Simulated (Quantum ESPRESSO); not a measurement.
# Bands by layer and vacuum level of bilayer T-MgBr2, part 2 of 6

Aim: the bands that angle-resolved photoemission would see on bilayer T-MgBr2, and the vacuum level.

Quantum ESPRESSO 7.5; DFT, PBEsol, plane waves, ultrasoft GBRV pseudopotentials, scalar-relativistic (the session's first sound run).

So far, gap on the k-mesh (eV): step 2 (the crystal that the slab is cut from) 4.12.

### 3. Relaxation

System of this step: MgBr2. The cell holds 6 atoms: 4 Br and 2 Mg. Its edges and angles: a = 3.810 Å, b = 3.810 Å, c = 24.390 Å, α = 90.0°, β = 90.0°, γ = 120.0°. It derives from MgBr2. How the cell was made: sheets cut from a layered crystal; 2 sheets. Regions: L1, 1 atom (1 Br); L2, 1 atom (1 Mg); L3, 1 atom (1 Br); rest, 3 atoms (2 Br and 1 Mg). Vacuum lies along c.

The cut or typed positions aren't at rest, and spectra shift with geometry, so the relaxation comes first. A dispersion term is on, which sets the spacing of the sheets.

File relax.in:

```
&control
  calculation = 'relax'
  prefix = 'pes'
  outdir = './tmp'
  pseudo_dir = './pp'
  tprnfor = .true.
  nstep = 45
  forc_conv_thr = 0.00117
/
&system
  ibrav = 0
  nat = 6
  ntyp = 2
  ecutwfc = 40.0
  ecutrho = 200.0
  occupations = 'smearing'
  nbnd = 32
  smearing = 'fd'
  degauss = 0.00147
  vdw_corr = 'dft-d3'
  dftd3_version = 4
/
&electrons
  conv_thr = 3.6e-08
  mixing_beta = 0.3
  electron_maxstep = 120
  mixing_mode = 'local-TF'
/
&ions
/
ATOMIC_SPECIES
Br 79.9040 br_pbesol_v1.4.uspp.F.UPF
Mg 24.3050 mg_pbesol_v1.4.uspp.F.UPF
CELL_PARAMETERS angstrom
 3.810000000 0.000000000 0.000000000
 -1.905000000 3.299556788 0.000000000
 0.000000000 0.000000000 24.390000000
ATOMIC_POSITIONS crystal
Br 0.333333333 0.666666667 0.692496925
Mg 0.000000000 0.000000000 0.628331283
Br 0.666666667 0.333333333 0.564165642
Br 0.333333333 0.666666667 0.435834358
Mg 0.000000000 0.000000000 0.371668717
Br 0.666666667 0.333333333 0.307503075
K_POINTS automatic
6 6 1 0 0 0
```

Command:

```sh
OMP_NUM_THREADS=1 mpirun -n 4 pw.x -nk 4 -in relax.in > relax.out
```

The program printed:

```text
[banner, memory and clock lines left out]
Program PWSCF v.7.5 starts

          URL

     Message from routine setup:
     using ibrav=0 with symmetry is DISCOURAGED, use correct ibrav instead

     G-vector sticks info

     bravais-lattice index     =            0
     lattice parameter (alat)  =       7.1999  a.u.
     unit-cell volume          =    2069.1358 (a.u.)^3
     number of atoms/cell      =            6
     number of atomic types    =            2
     number of electrons       =        48.00
     number of Kohn-Sham states=           32
     kinetic-energy cutoff     =      40.0000  Ry
     charge density cutoff     =     200.0000  Ry
     scf convergence threshold =      3.6E-08
     mixing beta               =       0.3000
     number of iterations used =            8  local-TF  mixing
     energy convergence thresh.=      1.0E-04
     force convergence thresh. =      1.2E-03
     Exchange-correlation= SLA  PW   PSX  PSC
                           (   1   4  10   8   0   0   0)
     nstep                     =           45

     celldm(1)=   7.199857  celldm(2)=   0.000000  celldm(3)=   0.000000
     celldm(4)=   0.000000  celldm(5)=   0.000000  celldm(6)=   0.000000

     crystal axes: (cart. coord. in units of alat)
               a(1) = (   1.000000   0.000000   0.000000 )
               a(2) = (  -0.500000   0.866025   0.000000 )
               a(3) = (   0.000000   0.000000   6.401575 )

     reciprocal axes: (cart. coord. in units 2 pi/alat)
               b(1) = (  1.000000  0.577350 -0.000000 )
               b(2) = (  0.000000  1.154701  0.000000 )
               b(3) = (  0.000000 -0.000000  0.156212 )

     PseudoPot. # 1 for Br read from file:
     ./pp/br_pbesol_v1.4.uspp.F.UPF
     Pseudo is Ultrasoft + core correction, Zval =  7.0
     Generated by new atomic code, or converted to UPF format
     Using radial grid of  879 points,  6 beta functions with:
                l(1) =   0
                l(2) =   0
                l(3) =   1
                l(4) =   1
                l(5) =   2
                l(6) =   2
     Q(r) pseudized with  8 coefficients,  rinner =    1.200   1.200   1.200
                                                       1.200   1.200

     PseudoPot. # 2 for Mg read from file:
     ./pp/mg_pbesol_v1.4.uspp.F.UPF
     Pseudo is Ultrasoft, Zval = 10.0
     Generated by new atomic code, or converted to UPF format
     Using radial grid of  821 points,  7 beta functions with:
                l(1) =   0
                l(2) =   0
                l(3) =   0
                l(4) =   1
                l(5) =   1
                l(6) =   2
                l(7) =   2
     Q(r) pseudized with  8 coefficients,  rinner =    1.200   1.200   1.200
                                                       1.200   1.200

     atomic species   valence    mass     pseudopotential
     Br                7.00    79.90400     Br( 1.00)
     Mg               10.00    24.30500     Mg( 1.00)

     12 Sym. Ops., with inversion, found

   Cartesian axes

     site n.     atom                  positions (alat units)
         1        Br     tau(   1) = (  -0.0000000   0.5773503   4.4330709  )
         2        Mg     tau(   2) = (   0.0000000   0.0000000   4.0223097  )
         3        Br     tau(   3) = (   0.5000000   0.2886751   3.6115486  )
         4        Br     tau(   4) = (  -0.0000000   0.5773503   2.7900262  )
         5        Mg     tau(   5) = (   0.0000000   0.0000000   2.3792651  )
         6        Br     tau(   6) = (   0.5000000   0.2886751   1.9685039  )

     DFT-D3 Dispersion Correction (3-body terms):
       Reference C6 values for interpolation:

         atom   Coordination number   C6
         Mg         0.000          1366.75
         Mg         0.963           902.54
         Mg         1.950           351.12
         Br         0.000           334.26
         Br         0.997           338.48

       Values used:

         atom   Coordination number  R0_AB[au]  C6      C8
         Br         3.209            3.181    338.47  21401.43
         Mg         6.457            3.292    351.12  31436.69
         Br         3.328            3.181    338.47  21401.43
         Br         3.328            3.181    338.47  21401.43
         Mg         6.457            3.292    351.12  31436.69
         Br         3.209            3.181    338.47  21401.43

         Molecular C6 ( Ry / a.u.^6 ) =     12082.12

     number of k points=     7  Fermi-Dirac smearing, width (Ry)=  0.0015
                       cart. coord. in units 2pi/alat
        k(    1) = (   0.0000000   0.0000000   0.0000000), wk =   0.0555556
        k(    2) = (   0.0000000   0.1924501   0.0000000), wk =   0.3333333
        k(    3) = (   0.0000000   0.3849002   0.0000000), wk =   0.3333333
        k(    4) = (   0.0000000  -0.5773503   0.0000000), wk =   0.1666667
        k(    5) = (   0.1666667   0.2886751   0.0000000), wk =   0.3333333
        k(    6) = (   0.1666667   0.4811252   0.0000000), wk =   0.6666667
        k(    7) = (   0.3333333   0.5773503   0.0000000), wk =   0.1111111

     Dense  grid:    98847 G-vectors     FFT dimensions: (  36,  36, 216)

     Smooth grid:    70883 G-vectors     FFT dimensions: (  30,  30, 192)

     Initial potential from superposition of free atoms

     starting charge      47.3995, renormalised to      48.0000

     negative rho (up, down):  4.953E-04 0.000E+00
     Starting wfcs are   26 randomized atomic wfcs +    6 random wfcs

     per-process dynamical memory:    91.1 Mb

     Self-consistent Calculation

     iteration #  1     ecut=    40.00 Ry     beta= 0.30
     Davidson diagonalization with overlap
     ethr =  1.00E-02,  avg # of iterations =  6.3

     Threshold (ethr) on eigenvalues was too large:
     Diagonalizing with lowered threshold

     Davidson diagonalization with overlap
     ethr =  3.22E-04,  avg # of iterations =  8.0

     negative rho (up, down):  1.598E-04 0.000E+00

     total energy              =    -413.06676400 Ry
     estimated scf accuracy    <       0.14910534 Ry

     iteration #  2     ecut=    40.00 Ry     beta= 0.30
     Davidson diagonalization with overlap
     ethr =  3.11E-04,  avg # of iterations =  1.0

     negative rho (up, down):  5.573E-07 0.000E+00

     total energy              =    -413.00374847 Ry
     estimated scf accuracy    <       0.10247950 Ry

     iteration #  3     ecut=    40.00 Ry     beta= 0.30
     Davidson diagonalization with overlap
     ethr =  2.13E-04,  avg # of iterations =  2.0

     negative rho (up, down):  5.152E-08 0.000E+00

[...]
k = 0.1667 0.4811 0.0000 (  8845 PWs)   bands (ev):

[...]
k = 0.3333 0.5774 0.0000 (  8847 PWs)   bands (ev):

[...]
the Fermi energy is    -0.2137 ev

!    total energy              =    -413.02485042 Ry
[...]
smearing contrib. (-TS)   =       0.00000000 Ry
     internal energy E=F+TS    =    -413.02485042 Ry

     The total energy is F=E-TS. E is the sum of the following terms:
     one-electron contribution =   -1607.93098803 Ry
     hartree contribution      =     803.18587959 Ry
     xc contribution           =    -112.15314368 Ry
     ewald contribution        =     503.95284636 Ry
     DFT-D3 Dispersion         =      -0.07944466 Ry

     convergence has been achieved in  12 iterations

[...]
Forces acting on atoms (cartesian axes, Ry/au):

[...]
atom    5 type  2   force =    -0.00000000   -0.00000000    0.00037255
     atom    6 type  1   force =     0.00000000    0.00000000    0.00068167

     Total force =     0.001731     Total SCF correction =     0.000042
     Energy error            =      2.5E-04 Ry
     Gradient error          =      9.5E-04 Ry/Bohr

     number of scf cycles    =   6
     number of bfgs steps    =   5

     energy             old  =    -413.0246047316 Ry
     energy             new  =    -413.0248504215 Ry

     CASE: energy            _new < energy            _old

     new trust radius        =       0.0013297230 bohr
     new conv_thr            =       0.0000000004 Ry

ATOMIC_POSITIONS (crystal)
[...]
Mg              -0.0000000000       -0.0000000000        0.3718331295
Br               0.6666666670        0.3333333330        0.3102496639

     XML data file
     NEW-OLD atomic charge density approx. for the potential

[...]
per-process dynamical memory:    96.4 Mb

     Self-consistent Calculation

[...]
Threshold (ethr) on eigenvalues was too large:
     Diagonalizing with lowered threshold

[...]
total energy              =    -413.02485324 Ry
[...]
iteration #  2     ecut=    40.00 Ry     beta= 0.30
     Davidson diagonalization with overlap
     ethr =  1.95E-10,  avg # of iterations =  6.7

[...]
total energy              =    -413.02485342 Ry
     estimated scf accuracy    <       0.00000013 Ry

     iteration #  3     ecut=    40.00 Ry     beta= 0.30
     Davidson diagonalization with overlap
     ethr =  1.95E-10,  avg # of iterations =  1.1

     negative rho (up, down):  9.222E-05 0.000E+00

     total energy              =    -413.02485338 Ry
     estimated scf accuracy    <       0.00000019 Ry

     iteration #  4     ecut=    40.00 Ry     beta= 0.30
     Davidson diagonalization with overlap
     ethr =  1.95E-10,  avg # of iterations =  1.3

     negative rho (up, down):  9.191E-05 0.000E+00

     total energy              =    -413.02485338 Ry
     estimated scf accuracy    <       0.00000005 Ry

     iteration #  5     ecut=    40.00 Ry     beta= 0.30
     Davidson diagonalization with overlap
     ethr =  9.49E-11,  avg # of iterations =  2.0

     negative rho (up, down):  9.064E-05 0.000E+00

     total energy              =    -413.02485337 Ry
     estimated scf accuracy    <       0.00000003 Ry

     iteration #  6     ecut=    40.00 Ry     beta= 0.30
     Davidson diagonalization with overlap
     ethr =  6.08E-11,  avg # of iterations =  4.0

     negative rho (up, down):  9.099E-05 0.000E+00

     total energy              =    -413.02485338 Ry
     estimated scf accuracy    <          5.6E-09 Ry

     iteration #  7     ecut=    40.00 Ry     beta= 0.30
     Davidson diagonalization with overlap
     ethr =  1.16E-11,  avg # of iterations =  4.0

     negative rho (up, down):  9.145E-05 0.000E+00

     total energy              =    -413.02485338 Ry
     estimated scf accuracy    <          3.8E-09 Ry

     iteration #  8     ecut=    40.00 Ry     beta= 0.30
     Davidson diagonalization with overlap
     ethr =  7.99E-12,  avg # of iterations =  2.0

     negative rho (up, down):  9.170E-05 0.000E+00

     total energy              =    -413.02485338 Ry
     estimated scf accuracy    <          7.4E-10 Ry

     iteration #  9     ecut=    40.00 Ry     beta= 0.30
     Davidson diagonalization with overlap
     ethr =  1.54E-12,  avg # of iterations =  5.0

     negative rho (up, down):  9.309E-05 0.000E+00

     End of self-consistent calculation

          k = 0.0000 0.0000 0.0000 (  8859 PWs)   bands (ev):

[...]
k = 0.0000 0.1925 0.0000 (  8853 PWs)   bands (ev):

[...]
k = 0.0000 0.3849 0.0000 (  8838 PWs)   bands (ev):

[...]
k = 0.0000-0.5774 0.0000 (  8860 PWs)   bands (ev):

[...]
k = 0.1667 0.2887 0.0000 (  8821 PWs)   bands (ev):

[...]
k = 0.1667 0.4811 0.0000 (  8845 PWs)   bands (ev):

   -76.0568 -76.0568 -43.0158 -43.0158 -43.0141 -43.0141 -43.0140 -43.0140
   -15.3766 -15.3450 -15.1992 -15.1759  -5.5054  -5.4491  -5.0362  -4.8407
    -4.1053  -3.9925  -3.6671  -3.5244  -3.1674  -3.0061  -2.7555  -2.6912
     3.8462   3.9200   4.9548   5.3876   5.5271   5.7004   6.2179   6.6542

          k = 0.3333 0.5774 0.0000 (  8847 PWs)   bands (ev):

   -76.0568 -76.0568 -43.0152 -43.0152 -43.0152 -43.0152 -43.0139 -43.0139
   -15.2285 -15.2285 -15.2029 -15.2029  -5.3100  -5.2080  -4.8381  -4.8381
    -4.6440  -4.6440  -4.1661  -4.0086  -3.1080  -3.1080  -2.8011  -2.8011
     3.9099   4.3615   5.5055   5.5055   6.1659   6.1659   6.8935   7.4529

     the Fermi energy is    -0.2137 ev

!    total energy              =    -413.02485338 Ry
     estimated scf accuracy    <          1.9E-10 Ry
     smearing contrib. (-TS)   =       0.00000000 Ry
     internal energy E=F+TS    =    -413.02485338 Ry

     The total energy is F=E-TS. E is the sum of the following terms:
     one-electron contribution =   -1608.03734563 Ry
     hartree contribution      =     803.23957284 Ry
     xc contribution           =    -112.15282222 Ry
     ewald contribution        =     504.00518981 Ry
     DFT-D3 Dispersion         =      -0.07944819 Ry

     convergence has been achieved in   9 iterations

     negative rho (up, down):  9.309E-05 0.000E+00

     Forces acting on atoms (cartesian axes, Ry/au):

     atom    1 type  1   force =     0.00000000    0.00000000   -0.00071539
     atom    2 type  2   force =     0.00000000   -0.00000000   -0.00046380
     atom    3 type  1   force =     0.00000000   -0.00000000   -0.00082147
     atom    4 type  1   force =     0.00000000    0.00000000    0.00082147
     atom    5 type  2   force =     0.00000000    0.00000000    0.00046380
     atom    6 type  1   force =    -0.00000000   -0.00000000    0.00071539

     Total force =     0.001674     Total SCF correction =     0.000026
     Energy error            =      3.0E-06 Ry
     Gradient error          =      8.2E-04 Ry/Bohr

     bfgs converged in   7 scf cycles and   6 bfgs steps
     (criteria: energy <  1.0E-04 Ry, force <  1.2E-03 Ry/Bohr)

     End of BFGS Geometry Optimization

     Final energy             =    -413.0248533826 Ry

     File ./tmp/pes.bfgs deleted, as requested
Begin final coordinates

ATOMIC_POSITIONS (crystal)
Br               0.3333333330        0.6666666670        0.6897503361
Mg               0.0000000000        0.0000000000        0.6281668705
Br               0.6666666670        0.3333333330        0.5667337949
Br               0.3333333330        0.6666666670        0.4332662051
Mg              -0.0000000000       -0.0000000000        0.3718331295
Br               0.6666666670        0.3333333330        0.3102496639
End final coordinates

     XML data file, charge density, pseudopotentials, collected wavefunctions

                                        0.00s GPU  (     813 calls)
```

The job ended after 2.2 min (4 MPI ranks of Intel Xeon Platinum 8375C at 2.90GHz (Ice Lake), shared host; 8.8 min of CPU time).

The steps of the relaxation:

```csv
step,energy less that of the first step (eV),largest force (eV/Å)
1,0.0000,0.3837
2,-0.0114,0.3396
3,-0.0222,0.2942
4,-0.0351,0.2235
5,-0.0470,0.1165
6,-0.0504,0.0243
7,-0.0504,0.0211
```

The atoms that moved most (Å):

```csv
atom,dx,dy,dz,length
Br1,0.000,0.000,-0.067,0.067
Br6,0.000,0.000,0.067,0.067
Br3,0.000,0.000,0.063,0.063
Br4,0.000,0.000,-0.063,0.063
```

The relaxed structure:

```xyz
6
Lattice="3.8100 0.0000 0.0000 -1.9050 3.2996 0.0000 0.0000 0.0000 24.3900" Properties=species:S:1:pos:R:3
Br    0.0000    2.1997   16.8230
Mg    0.0000    0.0000   15.3210
Br    1.9050    1.0999   13.8226
Br    0.0000    2.1997   10.5674
Mg    0.0000    0.0000    9.0690
Br    1.9050    1.0999    7.5670
```

This step gave:

| Item | Value |
| --- | --- |
| free energy | -5619.4894 eV |
| Fermi energy | -0.2137 eV |
| gap on the k-mesh | 4.636 eV |

The relaxation ends 8.4 meV an atom lower, with a largest force of 0.021 eV/Å.

[end of part 2 of 6]

[Logs are printed without paths, hosts, clocks, repeated set-up lines and the standing remarks that a program may print on its own settings, such as how far it seeks lower states.]

[Hosts, paths, dates, database ids (printed as entryN), source tags and the programs' standing remarks are cut or masked in the printed files.]

[Maps of the electrostatic potential energy from the unnamed code leave out the sawtooth potential of an applied field or a dipole correction, so their vacuum need not be flat; work functions include it.]
